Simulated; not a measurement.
**Mo_Si in SiO2 (P3_121), charge +1**

Wanted: the geometry of Mo_Si at charge +1 in SiO2 (P3_121), and the states that it brings. We take a cell of 72 host atoms with 1 Si taken out and 1 Mo put in.

Main program and level: unnamed code; plane-wave PAW DFT, r2SCAN; relaxation and single points of a defect supercell at fixed charge in a uniform background.

## Step 1: The starting structure

The cell holds 72 atoms: 23 Si, 48 O and 1 Mo. Cell: a = 9.842 Å, b = 9.842 Å, c = 10.833 Å, α = 90.0°, β = 90.0°, γ = 120.0°. It derives from SiO2 (space group P3_121). Nearest the centre at fractional (0.266, 0.266, 0.500): Mo10 at 0.00 Å, O9 at 1.61 Å, O14 at 1.61 Å, O16 at 1.62 Å, O4 at 1.62 Å, Si30 at 3.06 Å, Si38 at 3.06 Å, Si12 at 3.06 Å. The cell carries charge +1.

The host's dielectric constants go in as inputs: (2.49, 2.49, 2.52) for the electrons alone, (4.64, 4.64, 4.86) with the ions, computed on the host (DFPT, PBEsol, on the r2SCAN cell), and a cell off the functional's own equilibrium shifts the ionic part.

The cell's shortest repeat is 9.8 Å.

The run is spin-polarised, with the moment locked to 1 μB.

## Step 2: Relaxing the atoms, r2SCAN

Random displacements of about 0.05 Å break the site symmetry at the start, so that the relaxation can reach a distorted minimum if there is one. Forces are taken at one point at (¼, ¼, ¼). The cell holds 1 electron fewer than the neutral one, with a uniform background that keeps it neutral on the whole. The electron count is odd, so at least one spin is unpaired; this run locks the moment at 1 μB.

Input file qp1_M1.relax/input.yaml:

```yaml
crystal:
  lattice:
    - [9.84220413, 0.0, 0.0]
    - [-4.92110207, 8.52359881, 0.0]
    - [0.0, 0.0, 10.83306953]
  atoms:
    - { symbol: Si, position: [0.26551436, 0.26551436, 0.0] }
    - { symbol: Si, position: [0.0, 0.23448564, 0.33333333] }
    - { symbol: Si, position: [0.23448564, 0.0, 0.16666667] }
    - { symbol: O, position: [0.13451903, 0.2066065, 0.39229212] }
    - { symbol: O, position: [0.2933935, 0.42791253, 0.05895878] }
    - { symbol: O, position: [0.07208747, 0.36548097, 0.22562545] }
    - { symbol: O, position: [0.2066065, 0.13451903, 0.10770788] }
    - { symbol: O, position: [0.36548097, 0.07208747, 0.27437455] }
    - { symbol: O, position: [0.42791253, 0.2933935, 0.44104122] }
    - { symbol: Mo, position: [0.26551436, 0.26551436, 0.5], spin: 1.0 }
    - { symbol: Si, position: [0.0, 0.23448564, 0.83333333] }
    - { symbol: Si, position: [0.23448564, 0.0, 0.66666667] }
    - { symbol: O, position: [0.13451903, 0.2066065, 0.89229212] }
    - { symbol: O, position: [0.2933935, 0.42791253, 0.55895878] }
    - { symbol: O, position: [0.07208747, 0.36548097, 0.72562545] }
    - { symbol: O, position: [0.2066065, 0.13451903, 0.60770788] }
    - { symbol: O, position: [0.36548097, 0.07208747, 0.77437455] }
    - { symbol: O, position: [0.42791253, 0.2933935, 0.94104122] }
    - { symbol: Si, position: [0.26551436, 0.76551436, 0.0] }
    - { symbol: Si, position: [0.0, 0.73448564, 0.33333333] }
    - { symbol: Si, position: [0.23448564, 0.5, 0.16666667] }
    - { symbol: O, position: [0.13451903, 0.7066065, 0.39229212] }
    - { symbol: O, position: [0.2933935, 0.92791253, 0.05895878] }
    - { symbol: O, position: [0.07208747, 0.86548097, 0.22562545] }
    - { symbol: O, position: [0.2066065, 0.63451903, 0.10770788] }
    - { symbol: O, position: [0.36548097, 0.57208747, 0.27437455] }
    - { symbol: O, position: [0.42791253, 0.7933935, 0.44104122] }
    - { symbol: Si, position: [0.26551436, 0.76551436, 0.5] }
    - { symbol: Si, position: [0.0, 0.73448564, 0.83333333] }
    - { symbol: Si, position: [0.23448564, 0.5, 0.66666667] }
    - { symbol: O, position: [0.13451903, 0.7066065, 0.89229212] }
    - { symbol: O, position: [0.2933935, 0.92791253, 0.55895878] }
    - { symbol: O, position: [0.07208747, 0.86548097, 0.72562545] }
    - { symbol: O, position: [0.2066065, 0.63451903, 0.60770788] }
    - { symbol: O, position: [0.36548097, 0.57208747, 0.77437455] }
    - { symbol: O, position: [0.42791253, 0.7933935, 0.94104122] }
    - { symbol: Si, position: [0.76551436, 0.26551436, 0.0] }
    - { symbol: Si, position: [0.5, 0.23448564, 0.33333333] }
    - { symbol: Si, position: [0.73448564, 0.0, 0.16666667] }
    - { symbol: O, position: [0.63451903, 0.2066065, 0.39229212] }
    - { symbol: O, position: [0.7933935, 0.42791253, 0.05895878] }
    - { symbol: O, position: [0.57208747, 0.36548097, 0.22562545] }
    - { symbol: O, position: [0.7066065, 0.13451903, 0.10770788] }
    - { symbol: O, position: [0.86548097, 0.07208747, 0.27437455] }
    - { symbol: O, position: [0.92791253, 0.2933935, 0.44104122] }
    - { symbol: Si, position: [0.76551436, 0.26551436, 0.5] }
    - { symbol: Si, position: [0.5, 0.23448564, 0.83333333] }
    - { symbol: Si, position: [0.73448564, 0.0, 0.66666667] }
    - { symbol: O, position: [0.63451903, 0.2066065, 0.89229212] }
    - { symbol: O, position: [0.7933935, 0.42791253, 0.55895878] }
    - { symbol: O, position: [0.57208747, 0.36548097, 0.72562545] }
    - { symbol: O, position: [0.7066065, 0.13451903, 0.60770788] }
    - { symbol: O, position: [0.86548097, 0.07208747, 0.77437455] }
    - { symbol: O, position: [0.92791253, 0.2933935, 0.94104122] }
    - { symbol: Si, position: [0.76551436, 0.76551436, 0.0] }
    - { symbol: Si, position: [0.5, 0.73448564, 0.33333333] }
    - { symbol: Si, position: [0.73448564, 0.5, 0.16666667] }
    - { symbol: O, position: [0.63451903, 0.7066065, 0.39229212] }
    - { symbol: O, position: [0.7933935, 0.92791253, 0.05895878] }
    - { symbol: O, position: [0.57208747, 0.86548097, 0.22562545] }
    - { symbol: O, position: [0.7066065, 0.63451903, 0.10770788] }
    - { symbol: O, position: [0.86548097, 0.57208747, 0.27437455] }
    - { symbol: O, position: [0.92791253, 0.7933935, 0.44104122] }
    - { symbol: Si, position: [0.76551436, 0.76551436, 0.5] }
    - { symbol: Si, position: [0.5, 0.73448564, 0.83333333] }
    - { symbol: Si, position: [0.73448564, 0.5, 0.66666667] }
    - { symbol: O, position: [0.63451903, 0.7066065, 0.89229212] }
    - { symbol: O, position: [0.7933935, 0.92791253, 0.55895878] }
    - { symbol: O, position: [0.57208747, 0.86548097, 0.72562545] }
    - { symbol: O, position: [0.7066065, 0.63451903, 0.60770788] }
    - { symbol: O, position: [0.86548097, 0.57208747, 0.77437455] }
    - { symbol: O, position: [0.92791253, 0.7933935, 0.94104122] }
  host:
    repeats: [2, 2, 2]
    atoms:
      - { symbol: Si, position: [0.53102872, 0.53102872, 0.0] }
      - { symbol: Si, position: [0.0, 0.46897128, 0.66666667] }
      # ... 7 more atoms of the perfect host
total_charge: 1
basis:
  ecutwfc: 500
  xc_grid: 2
hamiltonian:
  xc: r2scan
  pseudopotentials: { kind: paw, paw: { folder: soft_1 } }
kpoints:
  mp_grid: { grid: [1, 1, 1], shift: [0.25, 0.25, 0.25] }
magnetization:
  spin_polarized: true
  initial_magnetization: 1
  spin_locking: { lock_magnetization: hard }
scf:
  occupations: { method: fixed }
  max_iter: 60
output:
  forces: true
  charged_corrections:
    epsilon: [2.49, 2.49, 2.52]
    static_epsilon: [4.64, 4.64, 4.86]
    defect_position: [0.265514, 0.265514, 0.5]
relax:
  f_tol: 0.02
  max_steps: 80
  random_displacement: { amplitude: 0.05, seed: 4975 }
checkpoint:
  write: "../qp1_M1.relax.run"
  compress: false
  write_wavefunctions: true
  write_every: 100000
```

Run with:

```sh
$ dft run input.yaml --threads 4 --pin off --max-ram 15073MiB --backend cpu --events-out ev --progress --plain --runs-dir out
```

Numbers of over 12 decimals in the logs are rounded to 6 here.

What it wrote:

```text
[... repeated set-up lines and file paths are left out, and long positions are rounded to six places ...]
Warning: This run holds its total moment fixed (magnetization.spin_locking.lock_magnetization: hard) and mixes its density by anderson or broyden (scf.mixing.algorithm, typed or taken by auto). [...]
Engine: dft, x86_64-unknown-linux-gnu
Pseudopotentials: kind: paw
Pseudopotential: Si, paw, valence charge 4, recommended cutoff 500 eV (meta_gga), soft_1/Si.paw
Pseudopotential: O, paw, valence charge 6, recommended cutoff 500 eV (meta_gga), soft_1/O.paw
Pseudopotential: Mo, paw, valence charge 14, recommended cutoff 500 eV (meta_gga), soft_1/Mo.paw
Functional definition: r2SCAN
  parameter k0 = 0.174
  parameter k1 = 0.065
  parameter a1 = 4.9479
  exchange = r2scan_x(k0 = k0, k1 = k1, a1 = a1)
  correlation = r2scan_c
Crystal: 72 atoms, lattice volume = 908.797 Å³
Basis set: ecut = 500 eV, 23025 PW (Γ), exchange–correlation on 144×144×160 points (8 copies of the dense FFT grid, shifted against one another)
Bands: 269, of which v1, the nominal top of the filled ones, is band 197 counted from 1 (196 counted from 0)
Symmetry: 1 space group operations
k-points: 1
Non-local potential: Si, projectors of the file, l = 0: 2, l = 1: 2, l = 2: 1
Non-local potential: O, projectors of the file, l = 0: 2, l = 1: 2, l = 2: 1
Non-local potential: Mo, projectors of the file, l = 0: 3, l = 1: 2, l = 2: 2, l = 3: 1
PAW form: soft (Blöchl's): semilocal exchange-correlation on the pseudo side does not see the compensation charge
PAW frozen core: Si, regenerated for the run's functional (the file was generated under x = pbe(κ = 0.804, μ = 0.219515), c = pbe(β = 0.066725))
PAW frozen core: O, regenerated for the run's functional (the file was generated under x = pbe(κ = 0.804, μ = 0.219515), c = pbe(β = 0.066725))
PAW frozen core: Mo, regenerated for the run's functional (the file was generated under x = pbe(κ = 0.804, μ = 0.219515), c = pbe(β = 0.066725))
PAW one-centre angular grid: Si, 302 points (default); XC on 160 Gauss nodes
PAW one-centre angular grid: O, 302 points (default); XC on 160 Gauss nodes
PAW one-centre angular grid: Mo, 590 points (default); XC on 160 Gauss nodes
Initial density: superposition of atomic densities (chi_scale 0.1, normalization cell, long waves kept (reshape's long-wave potential 0.22 eV rms))
Starting moments: Σ|m| = 1 μB on 1 of 72 sites
Initial wavefunctions: pseudopotential atomic-orbital guess
Functional: x = r2scan, c = r2scan; τ floored in thin density (d = 2e-4 eV/Å³)
SCF iter   1: F=—  HF=-47075.265816 eV  |F-HF|=—  |Δ(HF+E_count)|=         —  Δρ=6.87e-2 (↑6.87e-2 ↓6.82e-2)  dr2=1.53e2  dr2_τ=4.40e0  dr2_m=2.23e-1  M=1.000 μB ∫|m|=1.053 μB  β_m=1.20  ethr=3.10e-3  ⟨swp⟩=5.0  Hψ=1760  notcnv=0  defer=137
preconditioner: auto → Resta (q_TF=auto, 2.373 Å⁻¹)  ε∞=2.9  [insulator: Δε(μ)=0.062 eV  Ē_g=15.061 eV  n_scr=212 (ndim 8)  ℏωp=20.9 eV  f_vac=0.005  ε∞_Penn≈2.9]
spin=Collinear: Resta preconditioning applied to the charge; magnetization (m = ρ↑ − ρ↓) channel mixes plain (no charge-response kernel on spin).
SCF iter   2: F=—  HF=-47044.652220 eV  |F-HF|=—  |Δ(HF+E_count)|=    3.06e1  Δρ=3.36e-2 (↑3.36e-2 ↓3.36e-2)  dr2=3.92e1  dr2_τ=4.70e-1  dr2_m=1.56e-3  M=1.000 μB ∫|m|=1.078 μB  β_m=1.20  ethr=3.10e-3  ⟨swp⟩=3.0  Hψ=964  notcnv=0  defer=141  κ⁻¹=1.0e0(r=1)
SCF iter   3: F=—  HF=-47041.411067 eV  |F-HF|=—  |Δ(HF+E_count)|=    3.24e0  Δρ=1.67e-2 (↑1.66e-2 ↓1.67e-2)  dr2=5.31e0  dr2_τ=9.16e-2  dr2_m=1.18e-3  M=1.000 μB ∫|m|=1.136 μB  β_m=1.20  ethr=3.10e-3  ⟨swp⟩=3.0  Hψ=1053  notcnv=0  defer=140  κ⁻¹=5.1e-2(r=2)
SCF iter   4: F=—  HF=-47041.968988 eV  |F-HF|=—  |Δ(HF+E_count)|=   5.58e-1  Δρ=1.04e-2 (↑1.04e-2 ↓1.03e-2)  dr2=1.70e0  dr2_τ=3.90e-2  dr2_m=1.02e-3  M=1.000 μB ∫|m|=1.149 μB  β_m=1.20  ethr=1.35e-3  ⟨swp⟩=2.5  Hψ=486  notcnv=0  defer=141  κ⁻¹=7.4e-3(r=3)
SCF iter   5: F=—  HF=-47042.252586 eV  |F-HF|=—  |Δ(HF+E_count)|=   2.84e-1  Δρ=1.90e-3 (↑1.90e-3 ↓1.64e-3)  dr2=8.48e-2  dr2_τ=1.78e-3  dr2_m=7.30e-4  M=1.000 μB ∫|m|=1.123 μB  β_m=1.20  ethr=4.33e-4  ⟨swp⟩=4.0  Hψ=893  notcnv=0  defer=139  κ⁻¹=3.3e-4(r=4)
SCF iter   6: F=—  HF=-47042.274387 eV  |F-HF|=—  |Δ(HF+E_count)|=   2.18e-2  Δρ=1.03e-3 (↑9.30e-4 ↓1.03e-3)  dr2=2.16e-2  dr2_τ=5.09e-4  dr2_m=1.36e-4  M=1.000 μB ∫|m|=1.079 μB  β_m=1.20  ethr=2.16e-5  ⟨swp⟩=3.0  Hψ=810  notcnv=0  defer=141  κ⁻¹=1.4e-4(r=5)
SCF iter   7: F=—  HF=-47042.284044 eV  |F-HF|=—  |Δ(HF+E_count)|=   9.66e-3  Δρ=5.02e-4 (↑5.02e-4 ↓4.93e-4)  dr2=4.56e-3  dr2_τ=1.68e-4  dr2_m=3.66e-4  M=1.000 μB ∫|m|=1.076 μB  β_m=1.20  ethr=5.49e-6  ⟨swp⟩=3.0  Hψ=810  notcnv=0  defer=141  κ⁻¹=4.6e-5(r=6)
SCF iter   8: F=—  HF=-47042.289167 eV  |F-HF|=—  |Δ(HF+E_count)|=   5.12e-3  Δρ=6.10e-4 (↑6.10e-4 ↓2.82e-4)  dr2=3.25e-3  dr2_τ=9.81e-5  dr2_m=4.17e-4  M=1.000 μB ∫|m|=1.075 μB  β_m=1.20  ethr=1.16e-6  ⟨swp⟩=2.5  Hψ=936  notcnv=0  defer=141  κ⁻¹=6.5e-6(r=7)
SCF iter   9: F=—  HF=-47042.289659 eV  |F-HF|=—  |Δ(HF+E_count)|=   4.92e-4  Δρ=5.73e-4 (↑5.73e-4 ↓2.89e-4)  dr2=3.11e-3  dr2_τ=7.34e-5  dr2_m=2.62e-4  M=1.000 μB ∫|m|=1.074 μB  β_m=1.20  ethr=8.28e-7  ⟨swp⟩=2.0  Hψ=807  notcnv=0  defer=141  κ⁻¹=5.0e-7(r=8)
[...]
relax step   8: F+E_penalty+E_count = -47051.22752866 eV  Δ(F+E_penalty+E_count) = -1.837e-6 eV  max|allowed force component| = 3.110e-2 eV/Å  Δτ_max = 0.0000 Å  (6 SCF iters, accepted)
[...]
relax step   9: F+E_penalty+E_count = -47051.22789455 eV  Δ(F+E_penalty+E_count) = -3.659e-4 eV  max|allowed force component| = 1.693e-2 eV/Å  Δτ_max = 0.0072 Å  (11 SCF iters, accepted)
NSCF: frozen V_eff on 1 k-points
the band table was solved once a step of the walk had ended and its energy, with any forces and stress, was formed, with the checks that follow a solve (2884 applications of the Hamiltonian). They found nothing against the state; [...]
iter 1 solved again at ethr=1.00e-12 eV; its pass at ethr=3.10e-3 eV (dr2=3.05e-9 eV) is discarded
SCF iter   1: F=—  HF=-47051.227895 eV  |F-HF|=—  |Δ(HF+E_count)|=         —  Δρ=4.77e-7 (↑4.77e-7 ↓3.56e-7)  dr2=3.02e-9  dr2_τ=8.54e-11  dr2_m=2.25e-10  M=1.000 μB ∫|m|=1.101 μB  β_m=1.20  ethr=1.00e-12  ⟨swp⟩=2.0  Hψ=1881  notcnv=0
SCF iter   2: F=-47051.227895 eV  HF=-47051.227895 eV  |F-HF|=1.22e-9  |Δ(HF+E_count)|=   1.27e-9  Δρ=4.31e-7 (↑4.31e-7 ↓2.81e-7)  dr2=2.38e-9  dr2_τ=4.79e-11  dr2_m=1.15e-10  M=1.000 μB ∫|m|=1.101 μB  ethr=1.00e-12  ⟨swp⟩=2.5  Hψ=919  notcnv=0
SCF 10 converged in 2 iterations: F = -47051.227895 eV  dr2 = 2.38e-9
NSCF: frozen V_eff on 1 k-points
the band table was solved once a step of the walk had ended and its energy, with any forces and stress, was formed, with the checks that follow a solve (1881 applications of the Hamiltonian). They found nothing against the state; [...]
SCF converged after 2 iterations
Stability not checked: this state was not tested for a lower state beside it, because the mixer in use, unlike msr1, does not test its closes by its own steps (another_mixer; see scf.mixing.algorithm and scf.lower_state_search)
Magnetization: 1.0000 μB (197.0000 up, 196.0000 down)
Absolute magnetization: 1.1085 μB (∫|ρ↑−ρ↓|, with the PAW one-centre terms)
Spin contamination: 0.0040 ħ² per cell (⟨S²⟩ above its minimum at these occupations)
Per-site moments (μB) at R_I (Å): [(5.62040006789763e-6, 0.666062), (0.00131017, 0.658158), (1.7183880478046563e-5, 0.664096), [... 69 left out ...]
Free energy (F): -47051.227895 eV
Harris-Foulkes:  -47051.227895 eV  (|F-HF|=1.22e-9)
Internal energy: -47051.227895 eV  (E = F + TS)
E sigma→0 (E₀):  -47051.227895 eV
Fermi energy:    4.795087 (↑ 4.795087, ↓ 2.267093) eV
--- Per-component energies (eV) ---
  E_band       = -2165.575880
  E_kinetic    = 9753.525011
  E_local      = -25018.990715  (includes V_loc(G=0)·N_el)
  E_nonlocal   = 3114.061340
  E_hartree    = 9202.945731
  E_xc         = -4827.327292
  E_vxc        = -6399.029589  (∫ρ·V_xc dr)
  E_paw        = -23109.122695  (= ΣΔE_a)
  E_vpaw       = -2422.950093  (= ΣTr[D̂ρ^β])
  E_aug_tail   = 0.013607  (compensation charges beyond the density's cutoff)
  E_vtau       = 401.903163  (kinetic-family band-sum trace: ∫τ·v_τ [+ j·A + Jᵃ·Aᵃ] dr)
  E_ewald      = -16162.820546
  E_core_change = -3.512336  (= ΣΔE_core)
  E_smearing   = -0.000000  (= −TS)
  E_closure    = -0.000000  (closes the sum)
  E_deformation_potential = 12.068706  (in the stress; not in F)
  Σ components = -47051.227895   (vs F -47051.227895, Δ=0.00e0)
--- Forces (eV/Å), atoms counted from 1 ---
  atom   1  Si     0.00181019     0.00119851    -0.00019146
  atom   2  Si    -0.00656558    -0.00006826    -0.00214672
  [... 1 atom left out ...]
  atom   4  O      0.00247436    -0.00321679    -0.00111211
  [... 4 atoms left out ...]
  atom   9  O     -0.00869679    -0.00482220     0.00255789
  atom  10  Mo     0.01111677     0.01690778     0.00297814
  [... 1 atom left out ...]
  atom  12  Si     0.00333132    -0.00387213     0.00317981
  [... 1 atom left out ...]
  atom  14  O      0.00332368    -0.01485231    -0.00481689
  [... 1 atom left out ...]
  atom  16  O     -0.00386463     0.00219752    -0.00119148
  [... 13 atoms left out ...]
  atom  30  Si     0.00228938    -0.00003683     0.00499376
  [... 1 atom left out ...]
  atom  32  O      0.00014914    -0.00101049     0.00151917
  [... 5 atoms left out ...]
  atom  38  Si    -0.00155656     0.00324594    -0.00288080
  [... 34 atoms left out ...]
  max |Σ_I F_I| component: 1.13e-3 eV/Å
--- Charged-cell corrections in eV (Makov–Payne, q = +1.000 e, ε = [4.640, 4.640, 4.860]) ---
  F (periodic)     = -47051.227895  (uncorrected; the corrections below are reported, never added to it)
  E_corr1          = +0.447975  (monopole, q²α_M/2ε̄L, of the cell on which ε is isotropic)
  F Makov-Payne    = -47050.779920  (F + E_corr1; no measured alignment; for a localised charge, not one spread in a band: unchecked)
  no potential alignment in this run, which stands beside a crystal: run the host's input off dft write-host-input, and read the two finished runs by dft place-levels (neither reads a slab, a wire or a sheet, whose cell leaves a vacuum)
--- Band table (eV) ---
  k-point 0 ↑: bands = ["-60.8168", "-34.4282", "-34.4179", "-34.2366", [... 261 left out ...] "15.0125", "15.0654", "15.1299", "15.1911"]
  k-point 0 ↓: bands = ["-60.1380", "-33.9214", "-33.8706", "-33.0411", [... 261 left out ...] "15.0235", "15.0733", "15.1413", "15.1998"]
--- Relaxed structure (9 steps of the walk, 9 accepted, 0 SCFs on fresh bases) ---
  F+E_penalty+E_count = -47051.22789455 eV   max|allowed force component| = 1.693e-2 eV/Å
  atoms:
    - { symbol: Si, position: [0.269258, 0.269403, 0.000585] }
    - { symbol: Si, position: [-0.010370, 0.233570, 0.325962] }
    [... 1 atom left out ...]
    - { symbol: O, position: [0.128620, 0.201296, 0.378236] }
    [... 4 atoms left out ...]
    - { symbol: O, position: [0.462707, 0.301376, 0.449059] }
    - { symbol: Mo, position: [0.275255, 0.275436, 0.500650] }
    [... 1 atom left out ...]
    - { symbol: Si, position: [0.233325, -0.010315, 0.675205] }
    [... 1 atom left out ...]
    - { symbol: O, position: [0.301485, 0.463104, 0.551960] }
    [... 1 atom left out ...]
    - { symbol: O, position: [0.201025, 0.128670, 0.622943] }
    [... 13 atoms left out ...]
    - { symbol: Si, position: [0.231099, 0.514977, 0.672789] }
    [... 1 atom left out ...]
    - { symbol: O, position: [0.295982, 0.936163, 0.557734] }
    [... 5 atoms left out ...]
    - { symbol: Si, position: [0.514773, 0.231080, 0.328290] }
    [... 34 atoms left out ...]
```

Elapsed: 5 min, on 4 threads of Intel Xeon 6975P-C (Granite Rapids), shared host; peak memory 3.8 GiB; 19 min of CPU time.

Step by step:

| step | energy less that of the first step (eV) | largest force component (eV/Å) |
| --- | --- | --- |
| 1 | 0.0000 | 15.3766 |
| 2 | -7.1025 | 2.8100 |
| 3 | -8.8369 | 0.5702 |
| 4 | -8.8849 | 0.3156 |
| 5 | -8.8915 | 0.2889 |
| 6 | -8.9282 | 0.3732 |
| 7 | -8.9365 | 0.0310 |
| 8 | -8.9365 | 0.0311 |
| 9 | -8.9369 | 0.0169 |

The atoms that moved most (Å, from the sites as typed, ahead of the random displacement, the mean shift of all atoms taken out):

| atom | dx | dy | dz | length |
| --- | --- | --- | --- | --- |
| O14 | -0.093 | 0.298 | -0.082 | 0.323 |
| O9 | 0.304 | 0.066 | 0.081 | 0.321 |
| O40 | 0.151 | -0.057 | -0.071 | 0.177 |
| O34 | -0.125 | 0.103 | 0.071 | 0.176 |
| Si38 | 0.163 | -0.031 | -0.061 | 0.176 |
| Si30 | -0.107 | 0.126 | 0.060 | 0.176 |
| O16 | -0.026 | -0.052 | 0.159 | 0.169 |
| O4 | -0.031 | -0.047 | -0.158 | 0.168 |

The largest force component ends at 0.0169 eV/Å, within the tolerance of 0.02 eV/Å. The energy fell by 8.94 eV, counted from the randomly displaced start.

Neighbours of Mo10 at the end:

| atom | distance (Å) |
| --- | --- |
| O9 | 1.819 |
| O14 | 1.819 |
| O16 | 1.822 |
| O4 | 1.822 |
| Si30 | 3.201 |
| Si38 | 3.204 |
| Si12 | 3.240 |
| Si2 | 3.240 |

(Continued in part 2 of 2.)

[Logs are printed without paths, hosts, clocks, repeated set-up lines and the standing remarks that a program may print on its own settings, such as how far it seeks lower states.]

[Hosts, paths, dates, database ids (printed as entryN), source tags and the programs' standing remarks are cut or masked in the printed files.]

[A defect's name tells the site on which it was built; relaxed atoms can leave that site.]

[For some hosts the program warned that the k-mesh of the response run may be too coarse for force constants and the static dielectric constant; such warnings are not shown here.]
